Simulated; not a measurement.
# Charge state 0 of B_Be in LiBeBO3 (P-1)

How does the lattice of LiBeBO3 (P-1) respond to B_Be at charge 0, and which states lie at the filling edge? The model is a cell of 96 host atoms with 1 Be taken out and 1 B put in.

Main program and level: unnamed code; plane-wave PAW DFT, PBEsol; relaxation and single points of a defect supercell.

## 1. Set-up

The cell holds 96 atoms: 16 Li, 15 Be, 17 B and 48 O. Cell: a = 9.233 Å, b = 9.349 Å, c = 11.702 Å, α = 68.2°, β = 72.1°, γ = 61.1°. It derives from LiBeBO3 (space group P-1). Nearest the centre at fractional (0.679, 0.364, 0.422): B51 at 0.00 Å, O79 at 1.57 Å, O57 at 1.62 Å, O59 at 1.66 Å, O72 at 1.72 Å, Be64 at 2.34 Å, B18 at 2.60 Å, B53 at 2.65 Å.

The host's dielectric constants go in as inputs: principal values (2.58, 2.85, 2.88) for the electrons alone, principal values (5.65, 5.83, 6.81) with the ions, computed on the host (DFPT, PBEsol).

The cell's shortest repeat is 9.2 Å.

The total moment is held at 1 μB.

## 2. Relaxation, PBEsol

Each atom starts 0.05 Å or so off its site in a random direction. Forces are taken at one point at (¼, ¼, ¼). The electron count is odd, so at least one spin is unpaired; this run locks the moment at 1 μB.

The input, q0_M1.relax/input.yaml:

```yaml
crystal:
  lattice:
    - [4.61668045, -0.00276014, 0.00357639]
    - [2.2582644, 4.09288163, -0.02612399]
    - [1.79108781, 1.52751063, 5.35662303]
  atoms:
    - { symbol: Li, position: [0.74320248, 0.13002834, 0.66278072] }
    - { symbol: Li, position: [0.25679752, 0.86997166, 0.33721928] }
    - { symbol: Be, position: [0.35708613, 0.72730762, 0.84405118] }
    - { symbol: Be, position: [0.64291387, 0.27269238, 0.15594882] }
    - { symbol: B, position: [0.0697098, 0.40312346, 0.76949273] }
    - { symbol: B, position: [0.9302902, 0.59687654, 0.23050727] }
    - { symbol: O, position: [0.33005692, 0.09934023, 0.76045475] }
    - { symbol: O, position: [0.66994308, 0.90065977, 0.23954525] }
    - { symbol: O, position: [0.1231854, 0.69092262, 0.70788961] }
    - { symbol: O, position: [0.8768146, 0.30907738, 0.29211039] }
    - { symbol: O, position: [0.74216276, 0.42321668, 0.83961375] }
    - { symbol: O, position: [0.25783724, 0.57678332, 0.16038625] }
  supercell: [2, 2, 2]
  defects: [{ substitution: { at: 50, symbol: B } }]
basis:
  ecutwfc: 420
  xc_grid: 2
hamiltonian:
  xc: pbesol
  pseudopotentials: { kind: paw, paw: { folder: soft_1 }, xc_functional: pbe }
kpoints:
  mp_grid: { grid: [1, 1, 1], shift: [0.25, 0.25, 0.25] }
magnetization:
  spin_polarized: true
  initial_magnetization: 1
  spin_locking: { lock_magnetization: hard }
scf:
  occupations: { method: fixed }
  max_iter: 100
output:
  forces: true
  charged_corrections:
    epsilon: [[2.82, -0.01, -0.08], [-0.01, 2.88, -0.01], [-0.08, -0.01, 2.61]]
    static_epsilon: [[5.74, -0.09, 0.01], [-0.09, 5.74, 0.04], [0.01, 0.04, 6.81]]
relax:
  f_tol: 0.02
  max_steps: 80
  random_displacement: { amplitude: 0.05, seed: 4168 }
checkpoint:
  write: "../q0_M1.relax.run"
  compress: false
  write_wavefunctions: true
  write_every: 100000
```

On the command line:

```
dft run input.yaml --threads 4 --pin off --max-ram 7536MiB --backend cpu --events-out ev --progress --plain --runs-dir out
```

Numbers of over 12 decimals in the logs are rounded to 6 here.

Log:

```text
[... repeated set-up lines and file paths are left out, and long positions are rounded to six places ...]
Engine: dft, aarch64-unknown-linux-gnu
Pseudopotentials: kind: paw
Pseudopotential: Li, paw, valence charge 3, recommended cutoff 420 eV (normal), soft_1/Li.paw
Pseudopotential: Be, paw, valence charge 2, recommended cutoff 420 eV (normal), soft_1/Be.paw
Pseudopotential: B, paw, valence charge 3, recommended cutoff 420 eV (normal), soft_1/B.paw
Pseudopotential: O, paw, valence charge 6, recommended cutoff 420 eV (normal), soft_1/O.paw
Functional definition: PBEsol
  exchange = pbesol_x
  correlation = pbesol_c
Crystal: 96 atoms, lattice volume = 811.361 Å³
Basis set: ecut = 420 eV, 15875 PW (Γ), exchange–correlation on 128×128×160 points (8 copies of the dense FFT grid, shifted against one another)
Bands: 305, of which v1, the nominal top of the filled ones, is band 209 counted from 1 (208 counted from 0)
Symmetry: 1 space group operations
k-points: 1
Non-local potential: Li, projectors of the file, l = 0: 3, l = 1: 2, l = 2: 1
Non-local potential: Be, projectors of the file, l = 0: 2, l = 1: 2, l = 2: 1
Non-local potential: B, projectors of the file, l = 0: 2, l = 1: 2, l = 2: 1
Non-local potential: O, projectors of the file, l = 0: 2, l = 1: 2, l = 2: 1
PAW form: soft (Blöchl's): semilocal exchange-correlation on the pseudo side does not see the compensation charge
PAW frozen core: Be, regenerated for the run's functional, and the local potential with it (the file was generated under x = pbe(κ = 0.804, μ = 0.219515), c = pbe(β = 0.066725))
PAW frozen core: B, regenerated for the run's functional, and the local potential with it (the file was generated under x = pbe(κ = 0.804, μ = 0.219515), c = pbe(β = 0.066725))
PAW frozen core: O, regenerated for the run's functional, and the local potential with it (the file was generated under x = pbe(κ = 0.804, μ = 0.219515), c = pbe(β = 0.066725))
PAW one-centre angular grid: Li, 110 points (default); XC on 64 Gauss nodes
PAW one-centre angular grid: Be, 110 points (default); XC on 64 Gauss nodes
PAW one-centre angular grid: B, 110 points (default); XC on 64 Gauss nodes
PAW one-centre angular grid: O, 110 points (default); XC on 64 Gauss nodes
Initial density: superposition of atomic densities (chi_scale 0.1, normalization cell, long waves kept (reshape's long-wave potential 0.09 eV rms))
Starting moments: Σ|m| = 1 μB on 96 of 96 sites
Initial wavefunctions: pseudopotential atomic-orbital guess
Functional: x = pbesol(κ = 0.804, μ = 0.123457), c = pbesol(β = 0.046)
SCF iter   1: F=—  HF=-34257.887159 eV  |F-HF|=—  |Δ(HF+E_count)|=         —  Δρ=5.52e-2 (↑5.42e-2 ↓5.52e-2)  dr2=9.37e1  dr2_m=7.46e-3  M=1.000 μB ∫|m|=1.001 μB  β_m=0.30  ethr=3.10e-3  ⟨swp⟩=5.0  Hψ=1926  notcnv=0  defer=184
preconditioner: auto → Resta (q_TF=auto, 2.442 Å⁻¹)  ε∞=3.3  [insulator: Δε(μ)=0.413 eV  Ē_g=14.662 eV  n_scr=202 (ndim 8)  ℏωp=22.2 eV  f_vac=0.000  ε∞_Penn≈3.3]
spin=Collinear: Resta preconditioning applied to the charge; magnetization (m = ρ↑ − ρ↓) channel mixes plain (no charge-response kernel on spin).
SCF iter   2: F=—  HF=-34239.395519 eV  |F-HF|=—  |Δ(HF+E_count)|=    1.85e1  Δρ=2.94e-2 (↑2.85e-2 ↓2.94e-2)  dr2=2.78e1  dr2_m=8.10e-3  M=1.000 μB ∫|m|=1.004 μB  β_m=0.45  ethr=3.10e-3  ⟨swp⟩=2.5  Hψ=997  notcnv=0  defer=184
SCF iter   3: F=—  HF=-34233.299555 eV  |F-HF|=—  |Δ(HF+E_count)|=    6.10e0  Δρ=1.18e-2 (↑1.18e-2 ↓1.18e-2)  dr2=3.58e0  dr2_m=1.53e-2  M=1.000 μB ∫|m|=1.027 μB  β_m=0.68  ethr=3.10e-3  ⟨swp⟩=3.0  Hψ=935  notcnv=0  defer=184
SCF iter   4: F=—  HF=-34232.685845 eV  |F-HF|=—  |Δ(HF+E_count)|=   6.14e-1  Δρ=2.39e-3 (↑2.39e-3 ↓1.71e-3)  dr2=1.72e-1  dr2_m=5.39e-3  M=1.000 μB ∫|m|=1.057 μB  β_m=0.66  ethr=8.57e-4  ⟨swp⟩=3.0  Hψ=1015  notcnv=0  defer=189
SCF iter   5: F=—  HF=-34232.694677 eV  |F-HF|=—  |Δ(HF+E_count)|=   8.83e-3  Δρ=9.89e-4 (↑9.89e-4 ↓9.42e-4)  dr2=2.47e-2  dr2_m=2.49e-4  M=1.000 μB ∫|m|=1.060 μB  β_m=0.77  ethr=4.13e-5  ⟨swp⟩=3.5  Hψ=818  notcnv=0  defer=189
SCF iter   6: F=—  HF=-34232.710284 eV  |F-HF|=—  |Δ(HF+E_count)|=   1.56e-2  Δρ=4.71e-4 (↑4.71e-4 ↓4.12e-4)  dr2=5.03e-3  dr2_m=2.89e-5  M=1.000 μB ∫|m|=1.062 μB  β_m=0.73  ethr=5.93e-6  ⟨swp⟩=3.0  Hψ=822  notcnv=0  defer=189
SCF iter   7: F=—  HF=-34232.712394 eV  |F-HF|=—  |Δ(HF+E_count)|=   2.11e-3  Δρ=1.41e-4 (↑1.41e-4 ↓1.22e-4)  dr2=5.80e-4  dr2_m=6.74e-6  M=1.000 μB ∫|m|=1.062 μB  β_m=0.73  ethr=1.21e-6  ⟨swp⟩=2.0  Hψ=999  notcnv=0  defer=189
SCF iter   8: F=—  HF=-34232.712489 eV  |F-HF|=—  |Δ(HF+E_count)|=   9.44e-5  Δρ=3.96e-5 (↑3.96e-5 ↓3.79e-5)  dr2=3.85e-5  dr2_m=3.27e-7  M=1.000 μB ∫|m|=1.062 μB  β_m=0.78  ethr=1.39e-7  ⟨swp⟩=2.0  Hψ=809  notcnv=0  defer=189
SCF iter   9: F=—  HF=-34232.712511 eV  |F-HF|=—  |Δ(HF+E_count)|=   2.18e-5  Δρ=2.22e-5 (↑2.22e-5 ↓2.08e-5)  dr2=1.11e-5  dr2_m=5.09e-8  M=1.000 μB ∫|m|=1.062 μB  β_m=0.71  ethr=2.40e-9  ⟨swp⟩=4.0  Hψ=1576  notcnv=0
SCF iter  10: F=-34232.712511 eV  HF=-34232.712511 eV  |F-HF|=2.15e-7  |Δ(HF+E_count)|=   2.42e-7  Δρ=5.49e-6 (↑5.49e-6 ↓4.96e-6)  dr2=7.27e-7  dr2_m=1.56e-8  M=1.000 μB ∫|m|=1.062 μB  ethr=2.40e-9  ⟨swp⟩=3.0  Hψ=1418  notcnv=0
SCF 1 converged in 10 iterations: F = -34232.712511 eV  dr2 = 7.27e-7
  greatest PAW one-centre occupation: 1.000 electrons in one spin orbital (limit 2), on the Li atom at site 12 (counted from 0), in its partial waves of l = 0
relax step   1: F+E_penalty+E_count = -34232.71251111 eV  Δ(F+E_penalty+E_count) = +0.000e0 eV  max|allowed force component| = 6.444e0 eV/Å  Δτ_max = 0.0000 Å  (10 SCF iters, dr2 threshold 1.00e-5 eV, accepted)
[... the SCF cycles and remarks between the steps are left out from here to the last step ...]
relax step   2: F+E_penalty+E_count = -34235.39221383 eV  Δ(F+E_penalty+E_count) = -2.680e0 eV  max|allowed force component| = 3.771e0 eV/Å  Δτ_max = 0.1390 Å  (7 SCF iters, dr2 threshold 1.00e-4 eV, accepted)
relax step   3: F+E_penalty+E_count = -34236.35231439 eV  Δ(F+E_penalty+E_count) = -9.601e-1 eV  max|allowed force component| = 1.903e0 eV/Å  Δτ_max = 0.2000 Å  (7 SCF iters, dr2 threshold 1.00e-4 eV, accepted)
relax step   4: F+E_penalty+E_count = -34237.32816977 eV  Δ(F+E_penalty+E_count) = -9.759e-1 eV  max|allowed force component| = 6.092e-1 eV/Å  Δτ_max = 0.1948 Å  (6 SCF iters, dr2 threshold 1.00e-4 eV, accepted)
relax step   5: F+E_penalty+E_count = -34237.40251881 eV  Δ(F+E_penalty+E_count) = -7.435e-2 eV  max|allowed force component| = 2.709e-1 eV/Å  Δτ_max = 0.0654 Å  (5 SCF iters, dr2 threshold 3.80e-5 eV, accepted)
relax step   6: F+E_penalty+E_count = -34237.42710618 eV  Δ(F+E_penalty+E_count) = -2.459e-2 eV  max|allowed force component| = 1.051e-1 eV/Å  Δτ_max = 0.0298 Å  (5 SCF iters, dr2 threshold 7.52e-6 eV, accepted)
relax step   7: F+E_penalty+E_count = -34237.43317386 eV  Δ(F+E_penalty+E_count) = -6.068e-3 eV  max|allowed force component| = 3.576e-2 eV/Å  Δτ_max = 0.0219 Å  (6 SCF iters, dr2 threshold 1.66e-6 eV, accepted)
SCF iter   1: F=—  HF=-34237.433535 eV  |F-HF|=—  |Δ(HF+E_count)|=         —  Δρ=2.77e-4 (↑2.73e-4 ↓2.77e-4)  dr2=1.30e-3  dr2_m=1.85e-5  M=1.000 μB ∫|m|=1.037 μB  β_m=0.30  ethr=3.35e-6  ⟨swp⟩=5.0  Hψ=1173  notcnv=0  defer=189
SCF iter   2: F=—  HF=-34237.433417 eV  |F-HF|=—  |Δ(HF+E_count)|=   1.17e-4  Δρ=1.96e-4 (↑1.93e-4 ↓1.96e-4)  dr2=6.57e-4  dr2_m=9.46e-6  M=1.000 μB ∫|m|=1.037 μB  β_m=0.65  ethr=3.13e-7  ⟨swp⟩=1.0  Hψ=626  notcnv=0  defer=189
SCF iter   3: F=—  HF=-34237.433346 eV  |F-HF|=—  |Δ(HF+E_count)|=   7.16e-5  Δρ=3.65e-5 (↑3.64e-5 ↓3.65e-5)  dr2=2.72e-5  dr2_m=5.15e-8  M=1.000 μB ∫|m|=1.037 μB  β_m=0.60  ethr=1.58e-7  ⟨swp⟩=2.0  Hψ=778  notcnv=0  defer=176
SCF iter   4: F=—  HF=-34237.434329 eV  |F-HF|=—  |Δ(HF+E_count)|=   9.83e-4  Δρ=1.45e-5 (↑1.45e-5 ↓1.45e-5)  dr2=3.81e-6  dr2_m=1.22e-8  M=1.000 μB ∫|m|=1.037 μB  β_m=0.80  ethr=6.53e-9  ⟨swp⟩=2.0  Hψ=817  notcnv=0  defer=176
SCF iter   5: F=—  HF=-34237.434329 eV  |F-HF|=—  |Δ(HF+E_count)|=   3.65e-7  Δρ=4.84e-6 (↑4.84e-6 ↓4.80e-6)  dr2=4.25e-7  dr2_m=4.17e-10  M=1.000 μB ∫|m|=1.037 μB  β_m=0.72  ethr=9.15e-10  ⟨swp⟩=2.0  Hψ=847  notcnv=0  defer=176
SCF iter   6: F=-34237.434329 eV  HF=-34237.434329 eV  |F-HF|=4.50e-9  |Δ(HF+E_count)|=   6.67e-8  Δρ=1.96e-6 (↑1.96e-6 ↓1.94e-6)  dr2=5.96e-8  dr2_m=2.03e-10  M=1.000 μB ∫|m|=1.037 μB  ethr=2.40e-11  ⟨swp⟩=3.5  Hψ=1419  notcnv=0
SCF 8 converged in 6 iterations: F = -34237.434329 eV  dr2 = 5.96e-8
relax step   8: F+E_penalty+E_count = -34237.43432883 eV  Δ(F+E_penalty+E_count) = -1.155e-3 eV  max|allowed force component| = 1.723e-2 eV/Å  Δτ_max = 0.0071 Å  (6 SCF iters, accepted)
NSCF: frozen V_eff on 1 k-points
the band table was solved once a step of the walk had ended and its energy, with any forces and stress, was formed, with the checks that follow a solve (2968 applications of the Hamiltonian). They found nothing against the state; [...]
SCF converged after 6 iterations
Stability checked in part: among states of this total moment the steps that led to this state did not find it unstable. No probe was made; neither looks for a lower state of another moment (fixed_total_moment; see scf.lower_state_search)
Magnetization: 1.0000 μB (209.0000 up, 208.0000 down)
Absolute magnetization: 1.0366 μB (∫|ρ↑−ρ↓|, with the PAW one-centre terms)
Spin contamination: 0.0016 ħ² per cell (⟨S²⟩ above its minimum at these occupations)
Per-site moments (μB) at R_I (Å): [(-0.000186067, 0.804531), (0.000194879, 0.764511), (-9.872193058660104e-5, 0.648640), [... 93 left out ...]
Free energy (F): -34237.434329 eV
Harris-Foulkes:  -34237.434329 eV  (|F-HF|=4.50e-9)
Internal energy: -34237.434329 eV  (E = F + TS)
E sigma→0 (E₀):  -34237.434329 eV
Fermi energy:    7.132727 (↑ 7.132727, ↓ 3.541417) eV
--- Per-component energies (eV) ---
  E_band       = -2446.378754
  E_kinetic    = 9602.594258
  E_local      = -21673.265312  (includes V_loc(G=0)·N_el)
  E_nonlocal   = 2439.258504
  E_hartree    = 7579.155062
  E_xc         = -4397.888851
  E_vxc        = -5510.047303  (∫ρ·V_xc dr)
  E_paw        = -10064.192810  (= ΣΔE_a)
  E_vpaw       = -2463.274269  (= ΣTr[D̂ρ^β])
  E_aug_tail   = 0.042436  (compensation charges beyond the density's cutoff)
  E_ewald      = -17725.224492
  E_core_change = 2.086875  (= ΣΔE_core)
  E_smearing   = -0.000000  (= −TS)
  E_closure    = 0.000000  (closes the sum)
  Σ components = -34237.434329   (vs F -34237.434329, Δ=0.00e0)
--- Forces (eV/Å), atoms counted from 1 ---
  atom   1  Li     0.00134841     0.00140297     0.00068515
  atom   2  Li     0.00040575    -0.00495059     0.00105363
  [... 15 atoms left out ...]
  atom  18  B     -0.00221007    -0.00115395     0.00439358
  [... 6 atoms left out ...]
  atom  25  Li     0.00210321    -0.00008128    -0.00130194
  [... 25 atoms left out ...]
  atom  51  B      0.00895629     0.00622484     0.00116713
  [... 1 atom left out ...]
  atom  53  B     -0.00376247     0.01406186     0.00392952
  [... 3 atoms left out ...]
  atom  57  O     -0.00534950    -0.01356043    -0.01397293
  [... 1 atom left out ...]
  atom  59  O      0.00351092     0.00483933     0.00107986
  [... 4 atoms left out ...]
  atom  64  Be     0.00259757    -0.00697349    -0.00240996
  [... 7 atoms left out ...]
  atom  72  O     -0.01013211     0.00422571    -0.00559573
  [... 4 atoms left out ...]
  atom  77  B     -0.01481036    -0.00705458     0.00854820
  [... 1 atom left out ...]
  atom  79  O      0.00901720    -0.00267585    -0.00139494
  [... 17 atoms left out ...]
  max |Σ_I F_I| component: 9.31e-5 eV/Å
--- Band table (eV) ---
  k-point 0 ↑: bands = ["-38.2790", "-38.1792", "-38.1269", "-38.0898", [... 297 left out ...] "17.1020", "17.1865", "17.2472", "17.3129"]
  k-point 0 ↓: bands = ["-38.2789", "-38.1790", "-38.1278", "-38.0899", [... 297 left out ...] "17.1400", "17.2340", "17.2680", "17.3519"]
--- Relaxed structure (8 steps of the walk, 8 accepted, 0 SCFs on fresh bases) ---
  F+E_penalty+E_count = -34237.43432883 eV   max|allowed force component| = 1.723e-2 eV/Å
  atoms:
    - { symbol: Li, position: [0.370268, 0.060615, 0.335562] }
    - { symbol: Li, position: [0.134341, 0.436819, 0.168677] }
    [... 15 atoms left out ...]
    - { symbol: B, position: [0.460606, 0.299227, 0.611385] }
    [... 6 atoms left out ...]
    - { symbol: Li, position: [0.369679, 0.563737, 0.324329] }
    [... 25 atoms left out ...]
    - { symbol: B, position: [0.673014, 0.357922, 0.422021] }
    [... 1 atom left out ...]
    - { symbol: B, position: [0.531180, 0.210158, 0.354534] }
    [... 3 atoms left out ...]
    - { symbol: O, position: [0.571546, 0.348730, 0.355080] }
    [... 1 atom left out ...]
    - { symbol: O, position: [0.855147, 0.221931, 0.414058] }
    [... 4 atoms left out ...]
    - { symbol: Be, position: [0.820944, 0.133855, 0.576787] }
    [... 7 atoms left out ...]
    - { symbol: O, position: [0.627452, 0.292705, 0.565124] }
    [... 4 atoms left out ...]
    - { symbol: B, position: [0.534631, 0.688521, 0.388287] }
    [... 1 atom left out ...]
    - { symbol: O, position: [0.665389, 0.528291, 0.387849] }
    [... 17 atoms left out ...]
```

Wall time 3.1 min (4 threads of Arm Neoverse V1, shared host); peak memory 2.8 GiB; 12 min of CPU time.

The steps of the relaxation:

| step | energy less that of the first step (eV) | largest force component (eV/Å) |
| --- | --- | --- |
| 1 | 0.0000 | 6.4443 |
| 2 | -2.6797 | 3.7711 |
| 3 | -3.6398 | 1.9031 |
| 4 | -4.6157 | 0.6092 |
| 5 | -4.6900 | 0.2709 |
| 6 | -4.7146 | 0.1051 |
| 7 | -4.7207 | 0.0358 |
| 8 | -4.7218 | 0.0172 |

The atoms that moved most (Å, from the sites as typed, ahead of the random displacement, the mean shift of all atoms taken out):

| atom | dx | dy | dz | length |
| --- | --- | --- | --- | --- |
| B6 | 0.136 | 0.021 | 0.334 | 0.361 |
| B53 | -0.108 | -0.020 | -0.323 | 0.341 |
| O79 | -0.071 | -0.150 | 0.084 | 0.186 |
| O72 | -0.053 | -0.009 | -0.161 | 0.169 |
| O81 | 0.000 | -0.159 | 0.026 | 0.162 |
| O59 | -0.126 | 0.069 | -0.061 | 0.156 |
| O8 | 0.064 | 0.024 | 0.113 | 0.133 |
| O10 | 0.018 | 0.009 | 0.129 | 0.131 |

The largest force component ends at 0.0172 eV/Å, within the tolerance of 0.02 eV/Å. The energy fell by 4.72 eV, counted from the randomly displaced start.

Neighbours of B51 at the end:

```csv
atom,distance (Å)
O57,1.441
O79,1.462
O59,1.543
O72,1.552
Be64,2.339
B18,2.555
B77,2.633
B53,2.727
```

[end of part 1 of 2]

[Logs are printed without paths, hosts, clocks, repeated set-up lines and the standing remarks that a program may print on its own settings, such as how far it seeks lower states.]

[Hosts, paths, dates, database ids (printed as entryN), source tags and the programs' standing remarks are cut or masked in the printed files.]

[A defect's name tells the site on which it was built; relaxed atoms can leave that site.]

[For some hosts the program warned that the k-mesh of the response run may be too coarse for force constants and the static dielectric constant; such warnings are not shown here.]
